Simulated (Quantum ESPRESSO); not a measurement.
# YS (Fm-3m): functionals and potentials for phonons, part 3 of 3

Wanted: the same phonon run on YS (Fm-3m) at several levels.

Quantum ESPRESSO 7.5; DFT LDA, scalar-relativistic, plane waves, PseudoDojo norm-conserving pseudopotentials.

So far, highest optical zone-centre mode (no LO-TO term) (cm⁻¹): step 6 (modes with the sum rule) 309; step 10 (PBE PseudoDojo norm-conserving, cell volume +6.3 %) 281.

### Step 12. Relaxing the cell and atoms, PBEsol, PseudoDojo NC

The potential files change with the level, under the same file names as before.

This step: DFT PBEsol, scalar-relativistic, plane waves, PseudoDojo norm-conserving pseudopotentials (Quantum ESPRESSO 7.5).

Input file relax.in:

```
&CONTROL
  calculation   = 'vc-relax'
  prefix        = 'x'
  outdir        = './tmp'
  pseudo_dir    = './pseudo'
  tprnfor       = .true.
  tstress       = .true.
  forc_conv_thr = 2.0d-05
  etot_conv_thr = 1.0d-07
  nstep         = 40
/
&SYSTEM
  ibrav       = 0
  nat         = 2
  ntyp        = 2
  ecutwfc     = 86
  occupations = 'smearing'
  smearing    = 'mv'
  degauss     = 0.02
/
&ELECTRONS
  conv_thr         = 1.0d-11
  mixing_beta      = 0.7
  electron_maxstep = 100
/
&IONS
/
&CELL
  press_conv_thr = 0.2
/
ATOMIC_SPECIES
 Y      88.9058  Y.upf
 S      32.0600  S.upf
CELL_PARAMETERS angstrom
     0.000000000    2.708549389    2.708549389
     2.708549389    0.000000000    2.708549389
     2.708549389    2.708549389    0.000000000
ATOMIC_POSITIONS crystal
 Y      0.500000000   0.500000000   0.500000000
 S      0.000000000   0.000000000   0.000000000
K_POINTS automatic
 12 12 12 0 0 0
```

Started as:

```bash
$ OMP_NUM_THREADS=1 mpirun -n 4 pw.x -nk 4 -in relax.in > relax.out
```

The log of the run:

```text
[banners, grids, parts of the stress and lines that vanish by symmetry left out]
[banner, memory and clock lines left out]
Program PWSCF v.7.5

[...]
kinetic-energy cutoff     =      86.0000  Ry
     charge density cutoff     =     344.0000  Ry
     scf convergence threshold =      1.0E-11
[...]
energy convergence thresh.=      1.0E-07
     force convergence thresh. =      2.0E-05
     press convergence thresh. =      2.0E-01
     Exchange-correlation= PBESOL
                           (   1   4  10   8   0   0   0)
[...]
48 Sym. Ops., with inversion, found
[...]
number of k points=    72  Marzari-Vanderbilt smearing, width (Ry)=  0.0200
[...]
End of self-consistent calculation
[...]
the Fermi energy is    12.9897 ev
!    total energy              =    -103.91180749 Ry
[...]
(   1   4  10   8   0   0   0)
[...]
48 Sym. Ops., with inversion, found
[...]
number of k points=    72  Marzari-Vanderbilt smearing, width (Ry)=  0.0200
[...]
c_bands:  1 eigenvalues not converged
     c_bands:  1 eigenvalues not converged
     c_bands:  1 eigenvalues not converged
     c_bands:  1 eigenvalues not converged
     c_bands:  1 eigenvalues not converged
[...]
End of self-consistent calculation
[...]
the Fermi energy is    12.6801 ev
!    total energy              =    -103.91234051 Ry
[...]
convergence has been achieved in  15 iterations
[...]
atom    1 type  1   force =    -0.00000000    0.00000000    0.00000000
     atom    2 type  2   force =     0.00000000   -0.00000000   -0.00000000
     Total force =     0.000000     Total SCF correction =     0.000000
[...]
total   stress  (Ry/bohr**3)                   (kbar)     P=       -0.00
[...]
XML data file, charge density, pseudopotentials, collected wavefunctions
```

It took 1.9 min on 4 MPI ranks of Intel Xeon at 2.70GHz, shared host; 7.6 min of CPU time.

The steps of the relaxation:

| step | energy less that of the first step (eV) | largest force (eV/Å) | pressure (GPa) | volume (Å³) |
| --- | --- | --- | --- | --- |
| 1 | 0.0000 | 0.0000 | 2.53 | 39.74 |
| 2 | -0.0058 | 0.0000 | 1.10 | 40.26 |
| 3 | -0.0072 | 0.0000 | 0.04 | 40.66 |
| 4 | -0.0072 | 0.0000 | 0.00 | 40.68 |
| 5 | -0.0072 | 0.0000 | 0.00 | 40.68 |
| 6 | -0.0073 | 0.0000 | 0.00 | 40.68 |

| conventional cell, symmetrised | before | after | change |
| --- | --- | --- | --- |
| a (Å) | 5.417 | 5.459 | +0.8 % |
| b (Å) | 5.417 | 5.459 | +0.8 % |
| c (Å) | 5.417 | 5.459 | +0.8 % |
| volume (Å³/atom) | 19.87 | 20.34 | +2.4 % |

Final coordinates:

```
CELL_PARAMETERS angstrom
0.00000 2.72961 2.72961
2.72961 0.00000 2.72961
2.72961 2.72961 0.00000
ATOMIC_POSITIONS crystal
Y 0.50000 0.50000 0.50000
S 0.00000 0.00000 0.00000
```

This step gave:

```yaml
volume_per_atom: 20.34 Å³
pressure: 0 GPa
```

The volume changes by +2.4 % from the cell with which this run began.

### Step 13. Ground state, PBEsol, PseudoDojo NC

Input file scf.in:

```
&CONTROL
  calculation = 'scf'
  prefix      = 'x'
  outdir      = './tmp'
  pseudo_dir  = './pseudo'
  tprnfor     = .true.
  tstress     = .true.
/
&SYSTEM
  ibrav       = 0
  nat         = 2
  ntyp        = 2
  ecutwfc     = 72.0
  occupations = 'smearing'
  smearing    = 'mv'
  degauss     = 0.02
/
&ELECTRONS
  conv_thr         = 1.0d-12
  mixing_beta      = 0.7
  electron_maxstep = 100
/
ATOMIC_SPECIES
 Y      88.9058  Y.upf
 S      32.0600  S.upf
CELL_PARAMETERS angstrom
     0.000000000    2.729613115    2.729613115
     2.729613115    0.000000000    2.729613115
     2.729613115    2.729613115    0.000000000
ATOMIC_POSITIONS crystal
 Y      0.500000000   0.500000000   0.500000000
 S      0.000000000   0.000000000   0.000000000
K_POINTS automatic
 12 12 12 0 0 0
```

Started as:

```bash
$ OMP_NUM_THREADS=1 mpirun -n 4 pw.x -nk 4 -in scf.in > scf.out
```

The log of the run:

```text
[banners, grids, parts of the stress and lines that vanish by symmetry left out]
[banner, memory and clock lines left out]
Program PWSCF v.7.5

[...]
kinetic-energy cutoff     =      72.0000  Ry
     charge density cutoff     =     288.0000  Ry
     scf convergence threshold =      1.0E-12
[...]
Exchange-correlation= PBESOL
                           (   1   4  10   8   0   0   0)
[...]
48 Sym. Ops., with inversion, found
[...]
number of k points=    72  Marzari-Vanderbilt smearing, width (Ry)=  0.0200
[...]
End of self-consistent calculation
[...]
the Fermi energy is    12.6801 ev
!    total energy              =    -103.91231617 Ry
[...]
convergence has been achieved in  13 iterations
[...]
atom    1 type  1   force =    -0.00000000    0.00000000    0.00000000
     atom    2 type  2   force =    -0.00000000   -0.00000000    0.00000000
     Total force =     0.000000     Total SCF correction =     0.000000
[...]
total   stress  (Ry/bohr**3)                   (kbar)     P=       -0.12
[...]
XML data file, charge density, pseudopotentials, collected wavefunctions
```

It took 17 s on 4 MPI ranks; 67 s of CPU time.

Read from the output:

```
pressure : -0.01200 GPa
```

### Step 14. Zone-centre response, PBEsol, PseudoDojo NC

It starts from a fresh copy of the ground state of step 13.

Input file ph.in:

```
phonons
&INPUTPH
  prefix       = 'x'
  outdir       = './tmp'
  fildyn       = 'g.dyn'
  tr2_ph       = 1.0d-18
  alpha_mix(1) = 0.4
  nmix_ph      = 8
/
0.000000000000 0.000000000000 0.000000000000
```

Started as:

```bash
$ OMP_NUM_THREADS=1 mpirun -n 4 ph.x -nk 4 -in ph.in > ph.out
```

The log of the run:

```text
[banners, grids, parts of the stress and lines that vanish by symmetry left out]
[banner, memory and clock lines left out]
Program PHONON v.7.5

[...]
Exchange-correlation= PBESOL
                           (   1   4  10   8   0   0   0)
[...]
kinetic-energy cut-off    =      72.0000  Ry
     charge density cut-off    =     288.0000  Ry
     convergence threshold     =      1.0E-18
[...]
Exchange-correlation= PBESOL
                           (   1   4  10   8   0   0   0)
[...]
q = (   0.0000000   0.0000000   0.0000000 )
     49 Sym.Ops. (with q -> -q+G )
     G cutoff =  388.2064  (  22659 G-vectors)     FFT grid: ( 40, 40, 40)
     number of k points=    72  Marzari-Vanderbilt smearing, width (Ry)=  0.0200
[...]
Mode symmetry, O_h (m-3m)  point group:
[...]
Representation #   1 modes #   1   2   3
[...]
End of self-consistent calculation
     Convergence has been achieved
     Representation #   2 modes #   4   5   6
[...]
End of self-consistent calculation
     Convergence has been achieved
[...]
q = (    0.000000000   0.000000000   0.000000000 )
[...]
freq (    1) =      -0.209686 [THz] =      -6.994382 [cm-1]
     freq (    2) =      -0.209686 [THz] =      -6.994382 [cm-1]
     freq (    3) =      -0.209686 [THz] =      -6.994382 [cm-1]
     freq (    4) =       8.972564 [THz] =     299.292527 [cm-1]
     freq (    5) =       8.972564 [THz] =     299.292527 [cm-1]
     freq (    6) =       8.972564 [THz] =     299.292527 [cm-1]
[...]
Mode symmetry, O_h (m-3m)  point group:
     freq (   1-   3) =         -7.0  [cm-1]   --> T_1u G_15  G_4- I
     freq (   4-   6) =        299.3  [cm-1]   --> T_1u G_15  G_4- I
```

Elapsed: 2.6 min, on 4 MPI ranks.

This step gave:

```
largest acoustic frequency at the zone centre before the sum rule : -6.99 cm⁻¹
highest optical zone-centre mode (no LO-TO term)                  : 299.3 cm⁻¹
lowest optical zone-centre mode                                   : 299.3 cm⁻¹
```

The acoustic modes at Γ come out as far as 7.0 cm⁻¹ from zero, where they should vanish, a small numerical error.

### Step 15. Zone-centre analysis, PBEsol, PseudoDojo NC

Input file dynmat.in:

```
&INPUT
  fildyn = 'g.dyn'
  asr    = 'simple'
  fileig = 'dynmat.eig'
/
```

Started as:

```bash
$ dynmat.x -in dynmat.in > dynmat.out
```

The log of the run:

```text
[banner, memory and clock lines left out]
Program DYNMAT v.7.5

     Reading Dynamical Matrix from file g.dyn
     ...Force constants read
     ...epsilon and Z* not read (not found on file)
     A direction for q was not specified:TO-LO splitting will be absent

     Polarizability (A^3 units)
     multiply by 1.000000 for Clausius-Mossotti correction
         0.000000    0.000000    0.000000
         0.000000    0.000000    0.000000
         0.000000    0.000000    0.000000

     IR activities are in (D/A)^2/amu units

# mode   [cm-1]    [THz]      IR
    1     -0.00   -0.0000    0.0000
    2     -0.00   -0.0000    0.0000
    3     -0.00   -0.0000    0.0000
    4    299.40    8.9759    0.0000
    5    299.40    8.9759    0.0000
    6    299.40    8.9759    0.0000
```

Elapsed: 0.66 s, on 1 thread.

Read from the output:

```yaml
highest_optical_zone_centre_mode_no_lo_to_term: 299.4 cm⁻¹
lowest_optical_zone_centre_mode: 299.4 cm⁻¹
```

Unit eigenvectors of the mass-weighted matrix after the sum rule; no LO-TO term. The modes at Γ (shares of kinetic energy by element, %):

| mode | frequency (cm⁻¹) | symmetry | Y % | S % |
| --- | --- | --- | --- | --- |
| 1 | 0.0 | acoustic | 73 | 27 |
| 2 | 0.0 | acoustic | 73 | 27 |
| 3 | 0.0 | acoustic | 73 | 27 |
| 4 | 299.4 | T1u | 27 | 73 |
| 5 | 299.4 | T1u | 27 | 73 |
| 6 | 299.4 | T1u | 27 | 73 |

With PBEsol and PseudoDojo NC the highest optical mode lies at 299 cm⁻¹, -3.1 % from the first level, in a cell 2.4 % larger.

### Step 16. Check by a frozen phonon, PBEsol, PseudoDojo NC

The atoms are moved along one mode, by 0.015 Å at most in any Cartesian component, and the restoring forces give its frequency without the response code: a check of the response kernel of this functional.

Input file frozen.in:

```
&CONTROL
  calculation = 'scf'
  prefix      = 'x'
  outdir      = './tmp'
  pseudo_dir  = './pseudo'
  tprnfor     = .true.
/
&SYSTEM
  ibrav       = 0
  nat         = 2
  ntyp        = 2
  ecutwfc     = 72.0
  occupations = 'smearing'
  smearing    = 'mv'
  degauss     = 0.02
/
&ELECTRONS
  conv_thr         = 1.0d-11
  mixing_beta      = 0.7
  electron_maxstep = 100
/
ATOMIC_SPECIES
 Y      88.9058  Y.upf
 S      32.0600  S.upf
CELL_PARAMETERS angstrom
     0.000000000    2.729613115    2.729613115
     2.729613115    0.000000000    2.729613115
     2.729613115    2.729613115    0.000000000
ATOMIC_POSITIONS crystal
 Y      0.500990792   0.499009208   0.499009208
 S     -0.002747642   0.002747642   0.002747642
K_POINTS automatic
 12 12 12 0 0 0
```

Started as:

```bash
$ OMP_NUM_THREADS=1 mpirun -n 4 pw.x -nk 4 -in frozen.in > frozen.out
```

The log of the run:

```text
[banners, grids, parts of the stress and lines that vanish by symmetry left out]
[banner, memory and clock lines left out]
Program PWSCF v.7.5

[...]
kinetic-energy cutoff     =      72.0000  Ry
     charge density cutoff     =     288.0000  Ry
     scf convergence threshold =      1.0E-11
[...]
Exchange-correlation= PBESOL
                           (   1   4  10   8   0   0   0)
[...]
8 Sym. Ops. (no inversion) found
[...]
number of k points=   163  Marzari-Vanderbilt smearing, width (Ry)=  0.0200
[...]
End of self-consistent calculation
[...]
the Fermi energy is    12.6797 ev
!    total energy              =    -103.91219722 Ry
[...]
convergence has been achieved in  11 iterations
[...]
atom    1 type  1   force =     0.00617130    0.00000000   -0.00000000
     atom    2 type  2   force =    -0.00617130   -0.00000000    0.00000000
     Total force =     0.008728     Total SCF correction =     0.000000

     XML data file, charge density, pseudopotentials, collected wavefunctions
```

It took 32 s on 4 MPI ranks.

Numbers from this step:

* frequency from the forces: 299.5 cm⁻¹
* frequency from linear response: 299.4 cm⁻¹

The forces give 299.5 cm⁻¹ against 299.4 cm⁻¹ from linear response after the sum rule.

### Step 17. All levels side by side

Simple sum rule. Levels:

| functional | potentials | ecutwfc (Ry) | k mesh | volume (Å³/atom) | pressure (GPa) | gap (eV) | optical mode 1 (cm⁻¹) | optical mode 2 (cm⁻¹) | optical mode 3 (cm⁻¹) | mean ε∞ | CPU time (s) |
| --- | --- | --- | --- | --- | --- | --- | --- | --- | --- | --- | --- |
| LDA | PseudoDojo norm-conserving | 72 | 12x12x12 | 19.87 | -0.01 | 0 | 309 | 309 | 309 | – | 672.8 |
| PBE | PseudoDojo norm-conserving | 72 | 12x12x12 | 21.13 | -0.01 | 0 | 281.5 | 281.5 | 281.5 | – | 700 |
| PBEsol | PseudoDojo norm-conserving | 72 | 12x12x12 | 20.34 | -0.01 | 0 | 299.4 | 299.4 | 299.4 | – | 664.9 |

### Step 18. What came out

```
space group after relaxation                                                        : Fm-3m
volume per atom                                                                     : 19.9 Å³
highest optical zone-centre mode (no LO-TO term)                                    : 309.0 cm⁻¹
imaginary optical modes at the zone centre, first level (no q mesh in this session) : none
highest listed optical mode, LDA with PseudoDojo NC                                 : 309.0 cm⁻¹
highest listed optical mode, PBE with PseudoDojo NC                                 : 281.5 cm⁻¹
highest listed optical mode, PBEsol with PseudoDojo NC                              : 299.4 cm⁻¹
```

Counted from their means, the levels span 6.2 % in volume and 9.3 % in the highest listed mode. Levels with a larger cell give a softer mode. At the LDA level the optical modes of YS (Fm-3m) at the zone centre lie at 309 cm⁻¹. These are harmonic frequencies at zero temperature: anharmonic shifts and linewidths and thermal expansion are left out. In a metal the frequencies hang on the k mesh and the smearing, most of all near Kohn anomalies. The runs are without spin polarisation, although the cell has an odd electron count or an open d or f shell, so a magnetic state was not tested.

[Host names and launcher messages were left out of these logs when they were recorded.]

[Logs are printed without paths, hosts, clocks, repeated set-up lines and the standing remarks that a program may print on its own settings, such as how far it seeks lower states.]

[Hosts, paths, dates, database ids (printed as entryN), source tags and the programs' standing remarks are cut or masked in the printed files.]
